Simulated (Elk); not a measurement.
# K2Se (Fm-3m): optical spectra by all-electron TDDFT kernels and BSE, part 2 of 2

Can a cheap TDDFT kernel stand in for the Bethe-Salpeter equation in K2Se (Fm-3m)?

Elk 11.2.3 (patched build); LDA with a scissors shift, linear response and BSE, all-electron APW+lo. Known limits of the many-body steps: not at the basis limit; coarse k mesh; bindings not settled in the k mesh.

So far. Step 10 (BSE): ε(0) = 3.12, tallest peak 8.84 at 3.40 eV; lowest state 3.393 eV. Step 11 (BSE, triplet (no exchange term)): The lowest triplet lies at 3.287 eV; without spin-orbit coupling triplets are dark, so no spectrum is read.

### Step 12. BSE, no direct term

Level of this step: Bethe-Salpeter equation on LDA with a scissors shift, all-electron APW+lo (Elk).

The input, elk.in:

```
tasks
  185
  186
  187

xctype
  3

rgkmax
  8.5

gmaxvr
  18.0

lmaxapw
  10

lmaxo
  8

nxlo
  2

lorbcnd
  .true.

autolinengy
  .true.

tshift
  .false.

ngridk
  2 2 2

vkloff
  0.05 0.15 0.25

nempty
  10

swidth
  0.00551

scissor
  0.08900

gmaxrf
  2.5

wplot
  269 100 0
  0.0 0.4946

optcomp
  1 1
  2 2
  3 3

nvbse
  4

ncbse
  4

hdbse
  .false.

sppath
  './'

avec
  0.0000000000 7.2527688663 7.2527688663
  7.2527688663 0.0000000000 7.2527688663
  7.2527688663 7.2527688663 0.0000000000

atoms
  2
  'K.in'
  2
  0.2500000000 0.2500000000 0.2500000000
  0.7500000000 0.7500000000 0.7500000000
  'Se.in'
  1
  0.0000000000 0.0000000000 0.0000000000
```

Launch:

```console
$ OMP_NUM_THREADS=4 elk > log
```

Numbers of over 12 decimals in the logs are rounded to 6 here.

Log:

```text
┌─────────────────────────────────┐
│ Elk code version 11.2.3 started │
└─────────────────────────────────┘

┌────────────────────┐
│ Current task : 185 │
└────────────────────┘

Info(writehmlbse): setting up BSE Hamiltonian matrix
Info(hmlxbse): 1 of 8 k-points
Info(hmlxbse): 2 of 8 k-points
[... further progress lines ...]

Info(writehmlbse): BSE Hamiltonian matrix written to HMLBSE.OUT

┌────────────────────┐
│ Current task : 186 │
└────────────────────┘
Info(writeevbse): diagonalising the BSE Hamiltonian matrix

Info(writeevbse):
 BSE eigenvectors and eigenvalues written to EVBSE.OUT
 BSE eigenvalues written to EIGVAL_BSE.OUT

┌────────────────────┐
│ Current task : 187 │
└────────────────────┘

Info(dielectric_bse):
 dielectric tensor written to EPSILON_BSE_ij.OUT
 for components
  i = 1, j = 1
  i = 2, j = 2
  i = 3, j = 3

┌──────────────────┐
│ Elk code stopped │
└──────────────────┘
```

Wall time 2.1 s (4 threads of Arm Neoverse V1, shared host); peak memory 0.29 GiB.

ε(0) = 2.47, tallest peak 6.10 at 7.40 eV; lowest state 4.751 eV.

### Step 13. BSE, fewer transitions

elk.in, as its differences from that of step 12:

```diff
@@ -60,9 +60,6 @@
 nvbse
-  4
+  3
 
 ncbse
-  4
-
-hdbse
-  .false.
+  3
```

Launch:

```console
$ OMP_NUM_THREADS=4 elk > log
```

Log:

```text
┌─────────────────────────────────┐
│ Elk code version 11.2.3 started │
└─────────────────────────────────┘

┌────────────────────┐
│ Current task : 185 │
└────────────────────┘

Info(writehmlbse): setting up BSE Hamiltonian matrix
Info(hmlxbse): 1 of 8 k-points
Info(hmlxbse): 2 of 8 k-points
[... further progress lines ...]

Info(writehmlbse): BSE Hamiltonian matrix written to HMLBSE.OUT

┌────────────────────┐
│ Current task : 186 │
└────────────────────┘
Info(writeevbse): diagonalising the BSE Hamiltonian matrix

Info(writeevbse):
 BSE eigenvectors and eigenvalues written to EVBSE.OUT
 BSE eigenvalues written to EIGVAL_BSE.OUT

┌────────────────────┐
│ Current task : 187 │
└────────────────────┘

Info(dielectric_bse):
 dielectric tensor written to EPSILON_BSE_ij.OUT
 for components
  i = 1, j = 1
  i = 2, j = 2
  i = 3, j = 3

┌──────────────────┐
│ Elk code stopped │
└──────────────────┘
```

The job ended after 3.7 s (4 threads; peak memory 0.28 GiB; 12 s of CPU time).

ε(0) = 3.02, tallest peak 8.79 at 3.40 eV; lowest state 3.395 eV.

### Step 14. BSE, beyond Tamm-Dancoff

elk.in, as its differences from that of step 13:

```diff
@@ -60,6 +60,9 @@
 nvbse
-  3
+  4
 
 ncbse
-  3
+  4
+
+bsefull
+  .true.
```

Launch:

```console
$ OMP_NUM_THREADS=4 elk > log
```

Log:

```text
┌─────────────────────────────────┐
│ Elk code version 11.2.3 started │
└─────────────────────────────────┘

┌────────────────────┐
│ Current task : 185 │
└────────────────────┘

Info(writehmlbse): setting up BSE Hamiltonian matrix
Info(hmlxbse): 1 of 8 k-points
Info(hmlxbse): 4 of 8 k-points
[... further progress lines ...]

Info(writehmlbse): BSE Hamiltonian matrix written to HMLBSE.OUT

┌────────────────────┐
│ Current task : 186 │
└────────────────────┘
Info(writeevbse): diagonalising the BSE Hamiltonian matrix

Info(writeevbse):
 BSE eigenvectors and eigenvalues written to EVBSE.OUT
 BSE eigenvalues written to EIGVAL_BSE.OUT

┌────────────────────┐
│ Current task : 187 │
└────────────────────┘

Info(dielectric_bse):
 dielectric tensor written to EPSILON_BSE_ij.OUT
 for components
  i = 1, j = 1
  i = 2, j = 2
  i = 3, j = 3

┌──────────────────┐
│ Elk code stopped │
└──────────────────┘
```

Elapsed: 7 s, on 4 threads; peak memory 0.29 GiB; 26 s of CPU time.

ε(0) = 3.13, tallest peak 8.91 at 3.40 eV; lowest state 3.392 eV.

### Step 15. BSE, more valence bands than there are

elk.in, as its differences from that of step 14:

```diff
@@ -60,3 +60,3 @@
 nvbse
-  4
+  200
 
@@ -64,5 +64,2 @@
   4
-
-bsefull
-  .true.
```

Launch:

```console
$ OMP_NUM_THREADS=4 elk > log
```

Log:

```text
┌─────────────────────────────────┐
│ Elk code version 11.2.3 started │
└─────────────────────────────────┘

┌────────────────────┐
│ Current task : 185 │
└────────────────────┘

Error(genidxbse): not enough valence states, reduce nvbse
```

It took 0.62 s on 4 threads; peak memory 0.2 GiB.

The run stopped with an error after 0.62 s.

The program's words: Error(genidxbse): not enough valence states, reduce nvbse

The fault put into this input: more valence bands than there are.

### Step 16. The spectra together

All on the shifted 2×2×2 mesh, broadened by 0.15 eV. Times are wall times on 4 threads of Arm Neoverse V1, shared host, good to a factor of about two. BSE times leave out the screening step.

| level | ε(0) | tallest peak (eV) | height | lowest state (eV) | binding (eV) | time |
| --- | --- | --- | --- | --- | --- | --- |
| independent particles | 3.38 | 7.25 | 7.46 | - | - | 1.4 s |
| RPA with local fields | 2.90 | 4.75 | 5.48 | - | - | 4.5 s |
| bootstrap kernel | 3.36 | 4.55 | 8.97 | - | - | 5.6 s |
| adiabatic LDA kernel | 3.06 | 4.70 | 6.18 | - | - | 9.7 s |
| BSE | 3.12 | 3.40 | 8.84 | 3.393 | 1.310 | 5 s |
| BSE, triplet (no exchange term) | - | - | - | 3.287 | 1.416 | 4.3 s |
| BSE, no direct term | 2.47 | 7.40 | 6.10 | 4.751 | -0.048 | 2.1 s |
| BSE, fewer transitions | 3.02 | 3.40 | 8.79 | 3.395 | 1.308 | 3.7 s |
| BSE, beyond Tamm-Dancoff | 3.13 | 3.40 | 8.91 | 3.392 | 1.312 | 7 s |

### Step 17. Summary of results

- LDA gap: 1.90 eV
- TB09 gap: 4.35 eV (loop not fully converged; the shift rests on it)
- lowest exciton, BSE: 3.39 eV (not settled in the k mesh)
- kernel nearest to BSE: bootstrap kernel

Judged by the weight under ε₂ up to 1 eV above the direct gap, bootstrap kernel comes nearest to BSE (56 % of it); the others hold 40 % (independent particles), 37 % (adiabatic LDA kernel) and 32 % (RPA with local fields). BSE puts the lowest exciton at 3.39 eV, 1.31 eV under the least direct gap on this mesh; one mesh cell's Coulomb term is 1.46 eV, so the binding is not shown settled. Local fields lower ε(0) from 3.38 to 2.90. BSE gives 3.12 from its narrow window of bands, against 2.47 without the direct term. The variant «triplet (no exchange term)» moves the lowest state by −0.106 eV. The variant «no direct term» moves the lowest state by +1.358 eV. The variant «fewer transitions» moves the lowest state by +0.002 eV. The variant «beyond Tamm-Dancoff» moves the lowest state by −0.001 eV. The mesh is coarse, so peak shapes are jagged and only trends between levels carry over. The shifted mesh breaks the symmetry, so axes that should agree can differ.

[Paths, hosts, dates, memory and timing lines, banners, echoed tables and standing remarks are left out of the program output.]

[Logs are printed without paths, hosts, clocks, repeated set-up lines and the standing remarks that a program may print on its own settings, such as how far it seeks lower states.]

[Runs of the session that timed out or met a known fault of the program may be left out.]

[Hosts, paths, dates, database ids (printed as entryN), source tags and the programs' standing remarks are cut or masked in the printed files.]
